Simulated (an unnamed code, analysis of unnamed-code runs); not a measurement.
# Migration in TaAlO4 (C2/m): V_O hop (2.5 Å), charge +2

Aim: the barrier of one jump in TaAlO4 (C2/m) at charge +2: V_O hop (2.5 Å). The model is a cell of 48 host atoms with 1 O taken out; O is the atom that moves.

Calculated with the unnamed code; plane-wave PAW DFT, LDA; nudged elastic band between two relaxed defect structures at fixed charge in a uniform background.

### 1. The structure

The cell holds 47 atoms: 8 Ta, 8 Al and 31 O. Its edges and angles: a = 7.420 Å, b = 11.800 Å, c = 12.622 Å, α = 35.2°, β = 95.8°, γ = 78.5°. It derives from TaAlO4 (space group C2/m). Nearest the centre at fractional (0.500, 0.500, 0.500): O30 at 1.26 Å, Ta6 at 1.63 Å, Ta3 at 1.64 Å, O24 at 2.60 Å, O21 at 2.60 Å, O17 at 2.60 Å, O20 at 2.60 Å, Al10 at 2.97 Å. The cell carries charge +2.

The cell's shortest repeat is 7.4 Å.

### 2. Relaxation of the start point, charge +2

A barrier is counted from a minimum, so both ends are relaxed first. Small random displacements break the symmetry of the ideal sites, so that the defect can distort if it gains by it. The charge of +2 is set by the electron count, and a uniform background keeps the cell neutral.

Contents of qp2.start/input.yaml:

```yaml
crystal:
  lattice:
    - [-1.95138911, 3.74990733, 6.0985647]
    - [10.10038375, 0.0, 6.1005977]
    - [12.05177286, 3.74990733, 0.00203299]
  atoms:
    - { symbol: Ta, position: [0.06302152, 0.16895866, 0.43697848] }
    - { symbol: Ta, position: [0.06302152, 0.16895866, 0.93697848] }
    - { symbol: Ta, position: [0.56302152, 0.66895866, 0.43697848] }
    - { symbol: Ta, position: [0.56302152, 0.66895866, 0.93697848] }
    - { symbol: Ta, position: [0.43697848, 0.33104134, 0.06302152] }
    - { symbol: Ta, position: [0.43697848, 0.33104134, 0.56302152] }
    - { symbol: Ta, position: [0.93697848, 0.83104134, 0.06302152] }
    - { symbol: Ta, position: [0.93697848, 0.83104134, 0.56302152] }
    - { symbol: Al, position: [0.31007227, 0.51089678, 0.18992773] }
    - { symbol: Al, position: [0.31007227, 0.51089678, 0.68992773] }
    - { symbol: Al, position: [0.81007227, 0.01089678, 0.18992773] }
    - { symbol: Al, position: [0.81007227, 0.01089678, 0.68992773] }
    - { symbol: Al, position: [0.18992773, 0.98910322, 0.31007227] }
    - { symbol: Al, position: [0.18992773, 0.98910322, 0.81007227] }
    - { symbol: Al, position: [0.68992773, 0.48910322, 0.31007227] }
    - { symbol: Al, position: [0.68992773, 0.48910322, 0.81007227] }
    - { symbol: O, position: [0.27995597, 0.92200693, 0.22004403] }
    - { symbol: O, position: [0.27995597, 0.92200693, 0.72004403] }
    - { symbol: O, position: [0.77995597, 0.42200693, 0.22004403] }
    - { symbol: O, position: [0.77995597, 0.42200693, 0.72004403] }
    - { symbol: O, position: [0.22004403, 0.57799307, 0.27995597] }
    - { symbol: O, position: [0.22004403, 0.57799307, 0.77995597] }
    - { symbol: O, position: [0.72004403, 0.07799307, 0.27995597] }
    - { symbol: O, position: [0.72004403, 0.07799307, 0.77995597] }
    - { symbol: O, position: [0.40410017, 0.46192015, 0.09589983] }
    - { symbol: O, position: [0.90410017, 0.96192015, 0.09589983] }
    - { symbol: O, position: [0.90410017, 0.96192015, 0.59589983] }
    - { symbol: O, position: [0.09589983, 0.03807985, 0.40410017] }
    - { symbol: O, position: [0.09589983, 0.03807985, 0.90410017] }
    - { symbol: O, position: [0.59589983, 0.53807985, 0.40410017] }
    - { symbol: O, position: [0.59589983, 0.53807985, 0.90410017] }
    - { symbol: O, position: [0.30752488, 0.16616639, 0.19247512] }
    - { symbol: O, position: [0.30752488, 0.16616639, 0.69247512] }
    - { symbol: O, position: [0.80752488, 0.66616639, 0.19247512] }
    - { symbol: O, position: [0.80752488, 0.66616639, 0.69247512] }
    - { symbol: O, position: [0.19247512, 0.33383361, 0.30752488] }
    - { symbol: O, position: [0.19247512, 0.33383361, 0.80752488] }
    - { symbol: O, position: [0.69247512, 0.83383361, 0.30752488] }
    - { symbol: O, position: [0.69247512, 0.83383361, 0.80752488] }
    - { symbol: O, position: [0.06023121, 0.79760417, 0.43976879] }
    - { symbol: O, position: [0.06023121, 0.79760417, 0.93976879] }
    - { symbol: O, position: [0.56023121, 0.29760417, 0.43976879] }
    - { symbol: O, position: [0.56023121, 0.29760417, 0.93976879] }
    - { symbol: O, position: [0.43976879, 0.70239583, 0.06023121] }
    - { symbol: O, position: [0.43976879, 0.70239583, 0.56023121] }
    - { symbol: O, position: [0.93976879, 0.20239583, 0.06023121] }
    - { symbol: O, position: [0.93976879, 0.20239583, 0.56023121] }
total_charge: 2
basis:
  ecutwfc: 420
  xc_grid: 2
hamiltonian:
  xc: lda
kpoints:
  mp_grid: { grid: [1, 1, 1] }
scf:
  occupations: { method: fixed }
  max_iter: 60
output:
  forces: true
relax:
  f_tol: 0.02
  max_steps: 70
  random_displacement: { amplitude: 0.03, seed: 3757 }
```

Started as:

```sh
$ dft run input.yaml --threads 4 --pin off --max-ram 7536MiB --backend cpu --events-out ev --progress --plain --runs-dir out
```

Numbers of over 12 decimals in the logs are rounded to 6 here.

The log of the run:

```text
[... repeated set-up lines and file paths are left out, and long positions are rounded to six places ...]
The last accepted step is kept in <dir> (removed where the run ends without a failure and the disk answers)
Engine: dft, aarch64-unknown-linux-gnu
Pseudopotentials: kind: paw
Pseudopotential: Ta, paw, valence charge 13, recommended cutoff 420 eV (normal), Ta.paw
Pseudopotential: Al, paw, valence charge 3, recommended cutoff 420 eV (normal), Al.paw
Pseudopotential: O, paw, valence charge 6, recommended cutoff 420 eV (normal), O.paw
Functional definition: SPW92
  exchange = slater_x
  correlation = pw_c
Crystal: 47 atoms, lattice volume = 551.255 Å³
Basis set: ecut = 420 eV, 10815 PW (Γ), exchange–correlation on 100×160×180 points (8 copies of the dense FFT grid, shifted against one another)
Bands: 203, of which v1, the nominal top of the filled ones, is band 156 counted from 1 (155 counted from 0)
Symmetry: 1 space group operations
k-points: 1
Non-local potential: Ta, projectors of the file, l = 0: 3, l = 1: 2, l = 2: 2, l = 3: 1
Non-local potential: Al, projectors of the file, l = 0: 2, l = 1: 2, l = 2: 1
Non-local potential: O, projectors of the file, l = 0: 2, l = 1: 2, l = 2: 1
PAW form: soft (Blöchl's): semilocal exchange-correlation on the pseudo side does not see the compensation charge
PAW frozen core: Ta, regenerated for the run's functional, and the local potential with it (the file was generated under x = pbe(κ = 0.804, μ = 0.219515), c = pbe(β = 0.066725))
PAW frozen core: Al, regenerated for the run's functional, and the local potential with it (the file was generated under x = pbe(κ = 0.804, μ = 0.219515), c = pbe(β = 0.066725))
PAW frozen core: O, regenerated for the run's functional, and the local potential with it (the file was generated under x = pbe(κ = 0.804, μ = 0.219515), c = pbe(β = 0.066725))
PAW one-centre angular grid: Ta, 590 points (default); XC on 64 Gauss nodes
PAW one-centre angular grid: Al, 110 points (default); XC on 64 Gauss nodes
PAW one-centre angular grid: O, 110 points (default); XC on 64 Gauss nodes
Initial density: superposition of atomic densities (neutral atoms scaled as one to the charged cell's electrons: chi_scale 0, normalization atom), corrected by the library's trained network
Initial wavefunctions: pseudopotential atomic-orbital guess
Functional: x = slater, c = lda
SCF iter   1: F=—  HF=-98856.286975 eV  |F-HF|=—  |Δ(HF+E_count)|=         —  Δρ=1.84e-2  dr2=6.76e0  ethr=1.77e-3  ⟨swp⟩=6.0  Hψ=745  notcnv=0  defer=45
preconditioner: auto → Resta (q_TF=auto, 2.481 Å⁻¹)  ε∞=4.8  [insulator: Δε(μ)=2.395 eV  Ē_g=12.854 eV  n_scr=128 (ndim 8)  ℏωp=24.9 eV  f_vac=0.094  ε∞_Penn≈4.8]
SCF iter   2: F=—  HF=-98854.791561 eV  |F-HF|=—  |Δ(HF+E_count)|=    1.50e0  Δρ=1.07e-2  dr2=1.86e0  ethr=1.77e-3  ⟨swp⟩=3.0  Hψ=218  notcnv=0  defer=44
SCF iter   3: F=—  HF=-98854.357977 eV  |F-HF|=—  |Δ(HF+E_count)|=   4.34e-1  Δρ=1.08e-2  dr2=6.07e-1  ethr=5.95e-4  ⟨swp⟩=3.0  Hψ=315  notcnv=0  defer=42
automatic band count: iteration 3 solves 200 bands in place of 203: the levels show a gap, and the empty bands left out lie too high to hold charge; the band table lists the bands solved (type scf.n_extra_bands for more)
SCF iter   4: F=—  HF=-98854.226159 eV  |F-HF|=—  |Δ(HF+E_count)|=   1.32e-1  Δρ=2.29e-3  dr2=3.51e-2  ethr=1.95e-4  ⟨swp⟩=2.0  Hψ=321  notcnv=0  defer=42
SCF iter   5: F=—  HF=-98854.221272 eV  |F-HF|=—  |Δ(HF+E_count)|=   4.89e-3  Δρ=1.43e-3  dr2=1.68e-2  ethr=1.13e-5  ⟨swp⟩=3.0  Hψ=314  notcnv=0  defer=42
SCF iter   6: F=—  HF=-98854.218584 eV  |F-HF|=—  |Δ(HF+E_count)|=   2.69e-3  Δρ=4.30e-4  dr2=1.18e-3  ethr=5.38e-6  ⟨swp⟩=2.0  Hψ=271  notcnv=0  defer=42
SCF iter   7: F=—  HF=-98854.218599 eV  |F-HF|=—  |Δ(HF+E_count)|=   1.46e-5  Δρ=2.01e-4  dr2=2.72e-4  ethr=3.79e-7  ⟨swp⟩=2.0  Hψ=312  notcnv=0  defer=41
SCF iter   8: F=—  HF=-98854.218592 eV  |F-HF|=—  |Δ(HF+E_count)|=   6.63e-6  Δρ=8.95e-5  dr2=5.57e-5  ethr=8.72e-8  ⟨swp⟩=2.0  Hψ=279  notcnv=0  defer=41
SCF iter   9: F=—  HF=-98854.218596 eV  |F-HF|=—  |Δ(HF+E_count)|=   3.55e-6  Δρ=4.08e-5  dr2=2.09e-5  ethr=1.79e-8  ⟨swp⟩=2.0  Hψ=274  notcnv=0  defer=41
SCF iter  10: F=-98854.218593 eV  HF=-98854.218594 eV  |F-HF|=1.31e-6  |Δ(HF+E_count)|=   1.34e-6  Δρ=1.90e-5  dr2=2.90e-6  ethr=3.21e-9  ⟨swp⟩=4.0  Hψ=605  notcnv=0
SCF 1 converged in 10 iterations: F = -98854.218593 eV  dr2 = 2.90e-6
  greatest PAW one-centre occupation: 1.000 electrons in one spin orbital (limit 2), on the Ta atom at site 2 (counted from 0), in its partial waves of l = 0
relax step   1: F+E_penalty+E_count = -98854.21859305 eV  Δ(F+E_penalty+E_count) = +0.000e0 eV  max|allowed force component| = 3.735e0 eV/Å  Δτ_max = 0.0000 Å  (10 SCF iters, dr2 threshold 1.00e-5 eV, accepted)
[... the SCF cycles and remarks between the steps are left out from here to the last step ...]
relax step   2: F+E_penalty+E_count = -98856.05056238 eV  Δ(F+E_penalty+E_count) = -1.832e0 eV  max|allowed force component| = 1.815e0 eV/Å  Δτ_max = 0.1636 Å  (8 SCF iters, dr2 threshold 1.00e-4 eV, accepted)
relax step   3: F+E_penalty+E_count = -98856.27302666 eV  Δ(F+E_penalty+E_count) = -2.225e-1 eV  max|allowed force component| = 1.835e0 eV/Å  Δτ_max = 0.2000 Å  (7 SCF iters, dr2 threshold 1.00e-4 eV, accepted)
relax step   4: F+E_penalty+E_count = -98856.22548251 eV  Δ(F+E_penalty+E_count) = +4.754e-2 eV  max|allowed force component| = 9.507e-1 eV/Å  Δτ_max = 0.2000 Å  (7 SCF iters, dr2 threshold 1.00e-4 eV, rejected (line search))
relax step   5: F+E_penalty+E_count = -98856.67269163 eV  Δ(F+E_penalty+E_count) = -3.997e-1 eV  max|allowed force component| = 4.572e-1 eV/Å  Δτ_max = 0.0844 Å  (11 SCF iters, accepted)
relax step   6: F+E_penalty+E_count = -98856.70985733 eV  Δ(F+E_penalty+E_count) = -3.717e-2 eV  max|allowed force component| = 1.485e-1 eV/Å  Δτ_max = 0.0408 Å  (6 SCF iters, dr2 threshold 1.31e-5 eV, accepted)
relax step   7: F+E_penalty+E_count = -98856.71423726 eV  Δ(F+E_penalty+E_count) = -4.380e-3 eV  max|allowed force component| = 2.922e-2 eV/Å  Δτ_max = 0.0109 Å  (6 SCF iters, dr2 threshold 1.38e-6 eV, accepted)
SCF iter   1: F=—  HF=-98856.714595 eV  |F-HF|=—  |Δ(HF+E_count)|=         —  Δρ=2.49e-4  dr2=2.44e-4  ethr=1.02e-6  ⟨swp⟩=2.0  Hψ=340  notcnv=0  defer=42
automatic band count: iteration 1 solves 200 bands in place of 203: the levels show a gap, and the empty bands left out lie too high to hold charge; the band table lists the bands solved (type scf.n_extra_bands for more)
SCF iter   2: F=—  HF=-98856.714538 eV  |F-HF|=—  |Δ(HF+E_count)|=   5.66e-5  Δρ=1.24e-4  dr2=5.75e-5  ethr=7.82e-8  ⟨swp⟩=2.0  Hψ=306  notcnv=0  defer=38
SCF iter   3: F=—  HF=-98856.714531 eV  |F-HF|=—  |Δ(HF+E_count)|=   7.11e-6  Δρ=6.19e-5  dr2=1.87e-5  ethr=1.84e-8  ⟨swp⟩=2.0  Hψ=310  notcnv=0  defer=38
SCF iter   4: F=—  HF=-98856.714527 eV  |F-HF|=—  |Δ(HF+E_count)|=   4.36e-6  Δρ=1.15e-5  dr2=6.80e-7  ethr=5.98e-9  ⟨swp⟩=2.0  Hψ=261  notcnv=0  defer=38
SCF iter   5: F=—  HF=-98856.714527 eV  |F-HF|=—  |Δ(HF+E_count)|=   5.24e-8  Δρ=7.69e-6  dr2=2.90e-7  ethr=3.21e-11  ⟨swp⟩=5.0  Hψ=728  notcnv=0
SCF iter   6: F=-98856.714527 eV  HF=-98856.714527 eV  |F-HF|=1.34e-9  |Δ(HF+E_count)|=   5.47e-8  Δρ=1.61e-6  dr2=1.57e-8  ethr=3.21e-11  ⟨swp⟩=3.0  Hψ=707  notcnv=0
SCF 8 converged in 6 iterations: F = -98856.714527 eV  dr2 = 1.57e-8
relax step   8: F+E_penalty+E_count = -98856.71452656 eV  Δ(F+E_penalty+E_count) = -2.893e-4 eV  max|allowed force component| = 8.916e-3 eV/Å  Δτ_max = 0.0033 Å  (6 SCF iters, accepted)
SCF converged after 6 iterations
Free energy (F): -98856.714527 eV
Harris-Foulkes:  -98856.714527 eV  (|F-HF|=1.34e-9)
Internal energy: -98856.714527 eV  (E = F + TS)
E sigma→0 (E₀):  -98856.714527 eV
Fermi energy:    6.503373 eV
--- Per-component energies (eV) ---
  E_band       = -2168.059673
  E_kinetic    = 8540.393658
  E_local      = -21810.761197  (includes V_loc(G=0)·N_el)
  E_nonlocal   = 1793.324053
  E_hartree    = 8092.052794
  E_xc         = -4283.370105
  E_vxc        = -4739.719745  (∫ρ·V_xc dr)
  E_paw        = -73314.055957  (= ΣΔE_a)
  E_vpaw       = -2135.480430  (= ΣTr[D̂ρ^β])
  E_aug_tail   = 0.079642  (compensation charges beyond the density's cutoff)
  E_ewald      = -17879.898934
  E_core_change = 5.521521  (= ΣΔE_core)
  E_smearing   = -0.000000  (= −TS)
  E_closure    = 0.000000  (closes the sum)
  E_deformation_potential = 32.672188  (in the stress; not in F)
  Σ components = -98856.714527   (vs F -98856.714527, Δ=0.00e0)
--- Forces (eV/Å), atoms counted from 1 ---
  atom   1  Ta    -0.00570194     0.00034124     0.00126446
  atom   2  Ta     0.00012413     0.00118532     0.00292480
  atom   3  Ta     0.00190726    -0.00005277     0.00106824
  [... 2 atoms left out ...]
  atom   6  Ta    -0.00187171     0.00026989    -0.00432808
  [... 3 atoms left out ...]
  atom  10  Al    -0.00031992     0.00056608    -0.00428196
  [... 4 atoms left out ...]
  atom  15  Al    -0.00027935    -0.00070732    -0.00071210
  [... 1 atom left out ...]
  atom  17  O     -0.00043605     0.00328936     0.00061103
  [... 2 atoms left out ...]
  atom  20  O      0.00154668    -0.00374957     0.00096416
  atom  21  O     -0.00117300    -0.00081141     0.00057091
  [... 2 atoms left out ...]
  atom  24  O      0.00029941    -0.00024817    -0.00005728
  [... 5 atoms left out ...]
  atom  30  O     -0.00025673     0.00012227     0.00056684
  [... 14 atoms left out ...]
  atom  45  O     -0.00053441     0.00077634     0.00261089
  [... 2 atoms left out ...]
  max |Σ_I F_I| component: 3.12e-5 eV/Å
--- Relaxed structure (8 steps of the walk, 7 accepted, 0 SCFs on fresh bases) ---
  F+E_penalty+E_count = -98856.71452656 eV   max|allowed force component| = 8.916e-3 eV/Å
  atoms:
    - { symbol: Ta, position: [0.062052, 0.166288, 0.438692] }
    - { symbol: Ta, position: [0.072118, 0.174218, 0.928471] }
    - { symbol: Ta, position: [0.573437, 0.683383, 0.427139] }
    [... 2 atoms left out ...]
    - { symbol: Ta, position: [0.443790, 0.315470, 0.556934] }
    [... 3 atoms left out ...]
    - { symbol: Al, position: [0.300250, 0.519156, 0.700337] }
    [... 4 atoms left out ...]
    - { symbol: Al, position: [0.690896, 0.490457, 0.309821] }
    [... 1 atom left out ...]
    - { symbol: O, position: [0.285679, 0.921047, 0.215774] }
    [... 2 atoms left out ...]
    - { symbol: O, position: [0.784838, 0.421913, 0.714889] }
    - { symbol: O, position: [0.216791, 0.581215, 0.279066] }
    [... 2 atoms left out ...]
    - { symbol: O, position: [0.721681, 0.076349, 0.783906] }
    [... 5 atoms left out ...]
    - { symbol: O, position: [0.575395, 0.524621, 0.425262] }
    [... 14 atoms left out ...]
    - { symbol: O, position: [0.438801, 0.688004, 0.561790] }
    [... 2 atoms left out ...]
```

Elapsed: 21 s, on 4 threads of Arm Neoverse V2, shared host; peak memory 0.66 GiB.

The steps of the relaxation:

```
step  energy less that of the first step (eV)  largest force component (eV/Å)
   1                                   0.0000                          3.7355
   2                                  -1.8320                          1.8154
   3                                  -2.0544                          1.8355
   4                                  -2.0069                          0.9507
   5                                  -2.4541                          0.4572
   6                                  -2.4913                          0.1485
   7                                  -2.4956                          0.0292
   8                                  -2.4959                          0.0089
```

Relaxation step 4 was tried and not accepted.

The atoms that moved most (Å, from the sites as typed, ahead of the random displacement, the mean shift of all atoms taken out):

```
atom      dx     dy      dz  length
 O30   0.162  0.000  -0.202   0.259
 Ta6  -0.241  0.000  -0.049   0.246
 O37  -0.214  0.000   0.114   0.243
Al10   0.231  0.000  -0.005   0.231
 O34   0.159  0.000  -0.022   0.160
 Ta3   0.010  0.000   0.156   0.157
 O42  -0.044  0.000  -0.145   0.151
 O45  -0.122  0.000  -0.089   0.151
```

Neighbours of O30 at the end:

```
atom  distance (Å)
 Ta3         1.890
Al15         2.023
 Ta6         2.096
 O42         2.685
 O21         2.686
 O24         2.687
 O34         2.806
 O20         2.847
 O17         2.848
```

This step gave:

* free energy: -98856.7145 eV
* largest move from the ideal geometry of this structure, a common shift of the far atoms taken out: 0.2671 Å

The relaxation gained 2.496 eV and ended with a largest force component of 0.0089 eV/Å.

[end of part 1 of 4]

[Logs are printed without paths, hosts, clocks, repeated set-up lines and the standing remarks that a program may print on its own settings, such as how far it seeks lower states.]

[Hosts, paths, dates, database ids (printed as entryN), source tags and the programs' standing remarks are cut or masked in the printed files.]
